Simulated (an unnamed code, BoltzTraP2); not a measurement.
**GaAs: deformation potentials from strained cells**

Wanted: volume and shear deformation potentials of GaAs, with elastic constants from the same runs. The cell was relaxed beforehand at this level; its volume lies 3.4 % under that of the starting entry.

Method: DFT LDA, scalar-relativistic, plane waves, PAW, in the unnamed code.

## 1. Starting point

The structure is hexagonal, space group P6_3mc (No. 186). Conventional cell: a = 3.947 Å, b = 3.947 Å, c = 6.512 Å, α = 90.00°, β = 90.00°, γ = 120.00°. Nearest to Ga lie 4 As at 2.42 to 2.43 Å. As has 4 Ga at 2.42 to 2.43 Å nearest. Farther neighbours are not listed.

## 2. Tight relaxation

The runs that follow take small differences, which need a base closer to rest than an ordinary relaxation gives.

input.yaml

```yaml
crystal:
  lattice:
    - [3.9471632949, 0.0, 0.0]
    - [-1.9735816474, 3.4183436862, 0.0]
    - [0.0, 0.0, 6.5121343568]
  atoms:
    - { symbol: Ga, position: [0.3333333333, 0.6666666667, 1.0000989089] }
    - { symbol: Ga, position: [0.6666666667, 0.3333333333, 0.5000989089] }
    - { symbol: As, position: [0.3333333333, 0.6666666667, 0.3739010911] }
    - { symbol: As, position: [0.6666666667, 0.3333333333, 0.8739010911] }
kpoints:
  mp_grid: { grid: [12, 12, 6] }
hamiltonian:
  xc: lda
scf:
  occupations: { method: fixed }
output:
  forces: true
  stress: true
  eigenvalues: true
relax:
  adjacent_minimum: "off"
  f_tol: 0.001
  max_steps: 60
  cell: { stress_tol: 0.01 }
```

Launch:

```
$ dft run input.yaml --threads 2 --pin off --max-ram 5120MiB --backend cpu --events-out ev --progress --plain --runs-dir out
```

Numbers of over 12 decimals in the logs are rounded to 6 here.

The log of the run:

```text
Engine: dft, x86_64-unknown-linux-gnu
Pseudopotentials: kind: paw
Pseudopotential: Ga, paw, valence charge 13, recommended cutoff 420 eV (normal), Ga.paw
Pseudopotential: As, paw, valence charge 15, recommended cutoff 420 eV (normal), As.paw
Functional definition: SPW92
  exchange = slater_x
  correlation = pw_c
Crystal: 4 atoms, lattice volume = 87.867 Å³
Basis set: ecut = 420 eV, 1761 PW (Γ)
[...]
cell:  # Å, volume = 87.8934 Å³
    - [3.947841, -2.8872402875869165e-11, 0]
    - [-1.973921, 3.418931, 0]
    - [0, 0, 6.511881]
  atoms:
    - { symbol: Ga, position: [0.333333, 0.666667, 1.000073] }
    - { symbol: Ga, position: [0.666667, 0.333333, 0.500073] }
    - { symbol: As, position: [0.333333, 0.666667, 0.373927] }
    - { symbol: As, position: [0.666667, 0.333333, 0.873927] }
[key lines of the parts left out:]
SCF converged after 7 iterations
Free energy (F): -16962.549751 eV
Fermi energy:    8.352683 eV
P = ⅓ Tr σ = 0.0002 GPa (0.002 kbar)
```

The job ended after 32 s (2 threads of Intel Xeon Platinum 8259CL at 2.50GHz (Skylake/Cascade Lake), shared host; peak memory 0.49 GiB; 63 s of CPU time).

Little changed from the start: no atom moved by 0.005 Å and no cell edge by 0.1 %.

Numbers from this step:

| Quantity | Value |
| --- | --- |
| free energy | -16962.5498 eV |
| pressure | 1.86e-4 GPa |
| energy per atom | -4240.6374 eV |
| volume per atom | 21.97 Å³ |
| VBM k | 0, 0, 0 |
| CBM k | 0, 0, 0 |
| gap on the ground-state mesh | 0.4955 eV |
| direct gap on the ground-state mesh | 0.4955 eV |

## 3. Curvature at the band edges

The curvature is taken from levels at small steps around each extremum, in 13 directions and at two step lengths.

input.yaml

```yaml
crystal:
  lattice:
    - [3.9478414294, 0.0, 0.0]
    - [-1.9739207147, 3.418930968, 0.0]
    - [0.0, 0.0, 6.5118808984]
  atoms:
    - { symbol: Ga, position: [0.3333333333, 0.6666666667, 1.0000728655] }
    - { symbol: Ga, position: [0.6666666667, 0.3333333333, 0.5000728655] }
    - { symbol: As, position: [0.3333333333, 0.6666666667, 0.3739271345] }
    - { symbol: As, position: [0.6666666667, 0.3333333333, 0.8739271345] }
kpoints:
  mp_grid: { grid: [12, 12, 6] }
hamiltonian:
  xc: lda
scf:
  occupations: { method: gaussian, width: 0.01 }
  n_extra_bands: 10
output:
  eigenvalues: true
  eigenstates:
    kpoints:
      - [0.0, 0.0, 0.0]
      - [0.005026548, -0.002513274, 0.0]
      - [0.0, 0.004353118, 0.0]
      - [0.0, 0.0, 0.008291184]
      - [0.003554306, 0.001300966, 0.0]
      - [0.003554306, -0.004855272, 0.0]
      - [0.003554306, -0.001777153, 0.005862753]
      - [0.003554306, -0.001777153, -0.005862753]
      [... 204 more points cut here ...]
checkpoint:
  read: start.run
  write: ck
  compress: false
  write_wavefunctions: false
  write_every: 100000
```

The log of the run:

```text
[...]
Crystal: 4 atoms, lattice volume = 87.893 Å³
Basis set: ecut = 420 eV, 1761 PW (Γ)
Bands: 38, of which v1, the nominal top of the filled ones, is band 28 counted from 1 (27 counted from 0)
Symmetry: 12 space group operations
[...]
k-points: 76 of 864 (time reversal used)
[...]
--- Band table (eV; the first three rows and the last of 76) ---
  k-point 0: bands = [... 24 lower, 7.0454, 8.1518, 8.3527, 8.3527, 8.8481, 8.9935, 11.7826, 11.7826, ... 6 higher]
  k-point 1: bands = [... 24 lower, 7.1136, 7.1136, 8.2347, 8.2347, 9.0830, 9.8301, 11.8944, 11.8944, ... 6 higher]
  k-point 2: bands = [... 24 lower, 7.3096, 7.3096, 7.9453, 7.9453, 9.3454, 10.1330, 12.1957, 12.1957, ... 6 higher]
  k-point 75: bands = [... 24 lower, 4.2969, 4.2969, 6.5171, 6.5171, 10.3352, 10.3352, 12.9711, 12.9711, ... 6 higher]
[key lines of the parts left out:]
SCF converged after 3 iterations
Free energy (F): -16962.549751 eV
Fermi energy:    8.600479 eV
```

Elapsed: 25 s, on 2 threads; peak memory 0.64 GiB.

This step gave:

```
gap                             : 0.4955 eV
least direct gap at the extrema : 0.4955 eV
```

Principal masses from central differences at 0.008 and 0.03 1/Å; none where several bands meet, where no mass tensor could be fitted or where the gap at the point is too small for a parabola. Band extrema:

| band | point | k1 | k2 | k3 | valleys in the zone | degeneracy | E - E_VBM (eV) | direct gap there (eV) | m1 (m_e) | m2 (m_e) | m3 (m_e) | DOS mass of one valley (m_e) | conductivity mass (m_e) | non-parabolicity (1/eV) |
| --- | --- | --- | --- | --- | --- | --- | --- | --- | --- | --- | --- | --- | --- | --- |
| conduction | Γ | 0 | 0 | 0 | 1 | 1 | 0.4955 | 0.4955 | 0.0323 | 0.0323 | 0.0324 | 0.0324 | 0.0324 | 1.8 |
| conduction | (0,-0.5,0.38) | 0 | -0.5 | 0.376 | 6 | 1 | 0.9308 | 2.825 | 0.172 | 0.188 | 5.02 | 0.545 | 0.264 | - |
| conduction | M | 0 | -0.5 | 0 | 3 | 1 | 1.179 | 2.459 | 0.119 | 1.29 | 1.45 | 0.606 | 0.305 | - |
| valence | Γ | 0 | 0 | 0 | 1 | 2 | 0 | 0.4955 | - | - | - | - | - | - |

The refined gap is 0.495 eV, within a few meV of the value on the ground-state mesh.

## 4. Strained cell: uniform, +0.5 %

Uniform scaling of the cell gives the volume potentials and the stiffness against it.

The cell differs from the one that the last finished run ended in (a 3.948 → 3.968 Å, b 3.948 → 3.968 Å, c 6.512 → 6.544 Å).

input.yaml

```yaml
crystal:
  lattice:
    - [3.9675806366, 0.0, 0.0]
    - [-1.9837903183, 3.4360256229, 0.0]
    - [0.0, 0.0, 6.5444403029]
  atoms:
    - { symbol: Ga, position: [0.3333333333, 0.6666666667, 1.0000728655] }
    - { symbol: Ga, position: [0.6666666667, 0.3333333333, 0.5000728655] }
    - { symbol: As, position: [0.3333333333, 0.6666666667, 0.3739271345] }
    - { symbol: As, position: [0.6666666667, 0.3333333333, 0.8739271345] }
kpoints:
  mp_grid: { grid: [9, 9, 4] }
hamiltonian:
  xc: lda
scf:
  occupations: { method: gaussian, width: 0.01 }
  n_extra_bands: 8
output:
  forces: true
  stress: true
  eigenvalues: true
  eigenstates:
    kpoints:
      - [0.0, 0.0, 0.0]
      - [0.5, 0.5, -0.375954927]
      - [0.0, 0.5, -0.375954927]
      - [0.5, 0.0, -0.375954927]
      - [0.5, 0.5, 0.0]
      - [0.0, 0.5, 0.0]
      - [0.5, 0.0, 0.0]
      - [0.0, 0.0, 0.0]
  write_potential: true
  volumetric_format: npy
relax:
  adjacent_minimum: "off"
  f_tol: 0.002
  max_steps: 30
```

The log of the run:

```text
[...]
--- Relaxed structure (2 steps of the walk, 2 accepted, 0 SCFs on fresh bases) ---
  F+E_penalty+E_count = -16962.54302560 eV   max|allowed force component| = 7.529e-4 eV/Å
  atoms:
    - { symbol: Ga, position: [0.333333, 0.666667, 1.000054] }
    - { symbol: Ga, position: [0.666667, 0.333333, 0.500054] }
    - { symbol: As, position: [0.333333, 0.666667, 0.373946] }
    - { symbol: As, position: [0.666667, 0.333333, 0.873946] }
[key lines of the parts left out:]
SCF converged after 3 iterations
Free energy (F): -16962.543026 eV
Fermi energy:    8.334778 eV
P = ⅓ Tr σ = -1.0872 GPa (-10.872 kbar)
```

Run time: 9.2 s. Hardware: 2 threads; peak memory 0.45 GiB; 18 s of CPU time.

Hardly anything moved in the relaxation; the energy changed by under 0.2 meV an atom.

From the run's Fermi level; bands 1 to 28 are filled. Levels at the listed points:

| k1 | k2 | k3 | band 26 (eV) | band 27 (eV) | band 28 (eV) | band 29 (eV) | band 30 (eV) | band 31 (eV) |
| --- | --- | --- | --- | --- | --- | --- | --- | --- |
| 0 | 0 | 0 | -0.388 | -0.1915 | -0.1915 | 0.1913 | 0.4136 | 3.24 |
| 0.5 | 0.5 | -0.376 | -2.608 | -2.094 | -2.048 | 0.7303 | 1.208 | 2.925 |
| 0 | 0.5 | -0.376 | -2.608 | -2.094 | -2.048 | 0.7303 | 1.208 | 2.925 |
| 0.5 | 0 | -0.376 | -2.608 | -2.094 | -2.048 | 0.7303 | 1.208 | 2.925 |
| 0.5 | 0.5 | 0 | -2.985 | -2.707 | -1.447 | 1.002 | 2.029 | 3.506 |
| 0 | 0.5 | 0 | -2.985 | -2.707 | -1.447 | 1.002 | 2.029 | 3.506 |
| 0.5 | 0 | 0 | -2.985 | -2.707 | -1.447 | 1.002 | 2.029 | 3.506 |
| 0 | 0 | 0 | -0.388 | -0.1915 | -0.1915 | 0.1913 | 0.4136 | 3.24 |

The pressure is -1.09 GPa.

## 5. Strained cell: uniform, -0.5 %

The opposite sign, so that central differences cancel the even orders.

The cell differs from the one that the last finished run ended in (a 3.968 → 3.928 Å, b 3.968 → 3.928 Å, c 6.544 → 6.479 Å).

Edit input.yaml of step 4 so:

```diff
@@ -2,5 +2,5 @@
   lattice:
-    - [3.9675806366, 0.0, 0.0]
-    - [-1.9837903183, 3.4360256229, 0.0]
-    - [0.0, 0.0, 6.5444403029]
+    - [3.9281022223, 0.0, 0.0]
+    - [-1.9640511111, 3.4018363132, 0.0]
+    - [0.0, 0.0, 6.479321494]
   atoms:
```

The log of the run:

```text
[...]
Crystal: 4 atoms, lattice volume = 86.582 Å³
Basis set: ecut = 420 eV, 1713 PW (Γ)
Bands: 36, of which v1, the nominal top of the filled ones, is band 28 counted from 1 (27 counted from 0)
Symmetry: 12 space group operations
[...]
k-points: 36 of 324 (time reversal used)
[...]
--- Relaxed structure (2 steps of the walk, 2 accepted, 0 SCFs on fresh bases) ---
  F+E_penalty+E_count = -16962.54312353 eV   max|allowed force component| = 1.989e-3 eV/Å
  atoms:
    - { symbol: Ga, position: [0.333333, 0.666667, 1.000115] }
    - { symbol: Ga, position: [0.666667, 0.333333, 0.500115] }
    - { symbol: As, position: [0.333333, 0.666667, 0.373885] }
    - { symbol: As, position: [0.666667, 0.333333, 0.873885] }
[key lines of the parts left out:]
SCF converged after 4 iterations
Free energy (F): -16962.543124 eV
Fermi energy:    8.872493 eV
P = ⅓ Tr σ = 1.1398 GPa (11.398 kbar)
```

The job ended after 9.3 s (2 threads; peak memory 0.45 GiB).

No atom moved by 0.005 Å in the relaxation.

From the run's Fermi level; bands 1 to 28 are filled. Levels at the listed points:

| k1 | k2 | k3 | band 26 (eV) | band 27 (eV) | band 28 (eV) | band 29 (eV) | band 30 (eV) | band 31 (eV) |
| --- | --- | --- | --- | --- | --- | --- | --- | --- |
| 0 | 0 | 0 | -0.5119 | -0.3047 | -0.3047 | 0.3046 | 0.3715 | 3.121 |
| 0.5 | 0.5 | -0.376 | -2.82 | -2.286 | -2.238 | 0.6333 | 1.095 | 2.796 |
| 0 | 0.5 | -0.376 | -2.82 | -2.286 | -2.238 | 0.6333 | 1.095 | 2.796 |
| 0.5 | 0 | -0.376 | -2.82 | -2.286 | -2.238 | 0.6333 | 1.095 | 2.796 |
| 0.5 | 0.5 | 0 | -3.211 | -2.937 | -1.611 | 0.8572 | 2.003 | 3.392 |
| 0 | 0.5 | 0 | -3.211 | -2.937 | -1.611 | 0.8572 | 2.003 | 3.392 |
| 0.5 | 0 | 0 | -3.211 | -2.937 | -1.611 | 0.8572 | 2.003 | 3.392 |
| 0 | 0 | 0 | -0.5119 | -0.3047 | -0.3047 | 0.3046 | 0.3715 | 3.121 |

The pressure is 1.14 GPa.

## 6. Strained cell: along x, +0.5 %

A stretch along x gives the potentials and stresses for that axis.

The cell differs from the one that the last finished run ended in (a 3.928 → 3.968 Å, b 3.928 → 3.953 Å, c 6.479 → 6.512 Å).

Edit input.yaml of step 5 so:

```diff
@@ -2,5 +2,5 @@
   lattice:
-    - [3.9281022223, 0.0, 0.0]
-    - [-1.9640511111, 3.4018363132, 0.0]
-    - [0.0, 0.0, 6.479321494]
+    - [3.9675806366, 0.0, 0.0]
+    - [-1.9837903183, 3.418930968, 0.0]
+    - [0.0, 0.0, 6.5118808984]
   atoms:
```

The log of the run:

```text
[...]
Crystal: 4 atoms, lattice volume = 88.333 Å³
Basis set: ecut = 420 eV, 1761 PW (Γ)
Bands: 36, of which v1, the nominal top of the filled ones, is band 28 counted from 1 (27 counted from 0)
Symmetry: 4 space group operations
[...]
k-points: 75 of 324 (time reversal used)
[...]
--- Relaxed structure (3 steps of the walk, 3 accepted, 0 SCFs on fresh bases) ---
  F+E_penalty+E_count = -16962.54670099 eV   max|allowed force component| = 8.394e-5 eV/Å
  atoms:
    - { symbol: Ga, position: [0.333432, 0.666864, 0.999908] }
    - { symbol: Ga, position: [0.666568, 0.333136, 0.499908] }
    - { symbol: As, position: [0.332701, 0.665402, 0.374092] }
    - { symbol: As, position: [0.667299, 0.334598, 0.874092] }
[key lines of the parts left out:]
SCF converged after 4 iterations
Free energy (F): -16962.546701 eV
Fermi energy:    8.518874 eV
P = ⅓ Tr σ = -0.3775 GPa (-3.775 kbar)
```

The job ended after 26 s (2 threads; peak memory 0.53 GiB).

Hardly anything moved in the relaxation; the energy changed by under 0.2 meV an atom.

From the run's Fermi level; bands 1 to 28 are filled. Levels at the listed points:

| k1 | k2 | k3 | band 26 (eV) | band 27 (eV) | band 28 (eV) | band 29 (eV) | band 30 (eV) | band 31 (eV) |
| --- | --- | --- | --- | --- | --- | --- | --- | --- |
| 0 | 0 | 0 | -0.4224 | -0.2577 | -0.2256 | 0.2256 | 0.3646 | 3.165 |
| 0.5 | 0.5 | -0.376 | -2.678 | -2.155 | -2.107 | 0.7076 | 1.176 | 2.885 |
| 0 | 0.5 | -0.376 | -2.725 | -2.154 | -2.151 | 0.6824 | 1.128 | 2.863 |
| 0.5 | 0 | -0.376 | -2.678 | -2.155 | -2.107 | 0.7076 | 1.176 | 2.885 |
| 0.5 | 0.5 | 0 | -3.061 | -2.792 | -1.494 | 0.9536 | 2.042 | 3.487 |
| 0 | 0.5 | 0 | -3.108 | -2.777 | -1.539 | 0.8942 | 1.975 | 3.453 |
| 0.5 | 0 | 0 | -3.061 | -2.792 | -1.494 | 0.9536 | 2.042 | 3.487 |
| 0 | 0 | 0 | -0.4224 | -0.2577 | -0.2256 | 0.2256 | 0.3646 | 3.165 |

## 7. Strained cell: along x, -0.5 %

The opposite sign, so that central differences cancel the even orders.

The cell differs from the one that the last finished run ended in (a 3.968 → 3.928 Å, b 3.953 → 3.943 Å, γ 120.1 → 119.9°).

Edit input.yaml of step 6 so:

```diff
@@ -2,4 +2,4 @@
   lattice:
-    - [3.9675806366, 0.0, 0.0]
-    - [-1.9837903183, 3.418930968, 0.0]
+    - [3.9281022223, 0.0, 0.0]
+    - [-1.9640511111, 3.418930968, 0.0]
     - [0.0, 0.0, 6.5118808984]
```

The log of the run:

```text
[...]
Crystal: 4 atoms, lattice volume = 87.454 Å³
Basis set: ecut = 420 eV, 1745 PW (Γ)
Bands: 36, of which v1, the nominal top of the filled ones, is band 28 counted from 1 (27 counted from 0)
Symmetry: 4 space group operations
[...]
k-points: 75 of 324 (time reversal used)
[...]
--- Relaxed structure (3 steps of the walk, 3 accepted, 0 SCFs on fresh bases) ---
  F+E_penalty+E_count = -16962.54668168 eV   max|allowed force component| = 6.610e-5 eV/Å
  atoms:
    - { symbol: Ga, position: [0.333243, 0.666486, 1.000276] }
    - { symbol: Ga, position: [0.666757, 0.333514, 0.500276] }
    - { symbol: As, position: [0.333968, 0.667936, 0.373724] }
    - { symbol: As, position: [0.666032, 0.332064, 0.873724] }
[key lines of the parts left out:]
SCF converged after 4 iterations
Free energy (F): -16962.546682 eV
Fermi energy:    8.699618 eV
P = ⅓ Tr σ = 0.3570 GPa (3.570 kbar)
```

Elapsed: 25 s, on 2 threads; peak memory 0.5 GiB; 50 s of CPU time.

Hardly anything moved in the relaxation; the energy changed by under 0.2 meV an atom.

From the run's Fermi level; bands 1 to 28 are filled. Levels at the listed points:

| k1 | k2 | k3 | band 26 (eV) | band 27 (eV) | band 28 (eV) | band 29 (eV) | band 30 (eV) | band 31 (eV) |
| --- | --- | --- | --- | --- | --- | --- | --- | --- |
| 0 | 0 | 0 | -0.493 | -0.2862 | -0.2521 | 0.2521 | 0.4052 | 3.147 |
| 0.5 | 0.5 | -0.376 | -2.765 | -2.24 | -2.193 | 0.641 | 1.114 | 2.822 |
| 0 | 0.5 | -0.376 | -2.716 | -2.245 | -2.145 | 0.6656 | 1.162 | 2.836 |
| 0.5 | 0 | -0.376 | -2.765 | -2.24 | -2.193 | 0.641 | 1.114 | 2.822 |
| 0.5 | 0.5 | 0 | -3.149 | -2.865 | -1.578 | 0.8919 | 1.975 | 3.395 |
| 0 | 0.5 | 0 | -3.1 | -2.881 | -1.532 | 0.9527 | 2.043 | 3.43 |
| 0.5 | 0 | 0 | -3.149 | -2.865 | -1.578 | 0.8919 | 1.975 | 3.395 |
| 0 | 0 | 0 | -0.493 | -0.2862 | -0.2521 | 0.2521 | 0.4052 | 3.147 |

## 8. Strained cell: along z, +0.5 %

A stretch along z gives the potentials and stresses for that axis.

The cell differs from the one that the last finished run ended in (a 3.928 → 3.948 Å, c 6.512 → 6.544 Å; other edges change by under 0.2 %).

Edit input.yaml of step 7 so:

```diff
@@ -2,5 +2,5 @@
   lattice:
-    - [3.9281022223, 0.0, 0.0]
-    - [-1.9640511111, 3.418930968, 0.0]
-    - [0.0, 0.0, 6.5118808984]
+    - [3.9478414294, 0.0, 0.0]
+    - [-1.9739207147, 3.418930968, 0.0]
+    - [0.0, 0.0, 6.5444403029]
   atoms:
```

The log of the run:

```text
[...]
Crystal: 4 atoms, lattice volume = 88.333 Å³
Basis set: ecut = 420 eV, 1761 PW (Γ)
Bands: 36, of which v1, the nominal top of the filled ones, is band 28 counted from 1 (27 counted from 0)
Symmetry: 12 space group operations
[...]
k-points: 36 of 324 (time reversal used)
[...]
--- Relaxed structure (4 steps of the walk, 4 accepted, 0 SCFs on fresh bases) ---
  F+E_penalty+E_count = -16962.54641135 eV   max|allowed force component| = 8.423e-6 eV/Å
  atoms:
    - { symbol: Ga, position: [0.333333, 0.666667, 1.000407] }
    - { symbol: Ga, position: [0.666667, 0.333333, 0.500407] }
    - { symbol: As, position: [0.333333, 0.666667, 0.373593] }
    - { symbol: As, position: [0.666667, 0.333333, 0.873593] }
[key lines of the parts left out:]
SCF converged after 2 iterations
Free energy (F): -16962.546411 eV
Fermi energy:    8.512434 eV
P = ⅓ Tr σ = -0.3871 GPa (-3.871 kbar)
```

Run time: 15 s. Hardware: 2 threads; peak memory 0.45 GiB.

From the run's Fermi level; bands 1 to 28 are filled. Levels at the listed points:

| k1 | k2 | k3 | band 26 (eV) | band 27 (eV) | band 28 (eV) | band 29 (eV) | band 30 (eV) | band 31 (eV) |
| --- | --- | --- | --- | --- | --- | --- | --- | --- |
| 0 | 0 | 0 | -0.4567 | -0.218 | -0.218 | 0.2179 | 0.4544 | 3.223 |
| 0.5 | 0.5 | -0.376 | -2.662 | -2.179 | -2.101 | 0.6818 | 1.179 | 2.876 |
| 0 | 0.5 | -0.376 | -2.662 | -2.179 | -2.101 | 0.6818 | 1.179 | 2.876 |
| 0.5 | 0 | -0.376 | -2.662 | -2.179 | -2.101 | 0.6818 | 1.179 | 2.876 |
| 0.5 | 0.5 | 0 | -3.04 | -2.787 | -1.499 | 0.9818 | 2.008 | 3.439 |
| 0 | 0.5 | 0 | -3.04 | -2.787 | -1.499 | 0.9818 | 2.008 | 3.439 |
| 0.5 | 0 | 0 | -3.04 | -2.787 | -1.499 | 0.9818 | 2.008 | 3.439 |
| 0 | 0 | 0 | -0.4567 | -0.218 | -0.218 | 0.2179 | 0.4544 | 3.223 |

(Part 1 of 2 ends here.)

[Launcher and loader lines and one remark on files are left out of these logs.]

[Logs are printed without paths, hosts, clocks, repeated set-up lines and the standing remarks that a program may print on its own settings, such as how far it seeks lower states.]

[Hosts, paths, dates, database ids (printed as entryN), source tags and the programs' standing remarks are cut or masked in the printed files.]
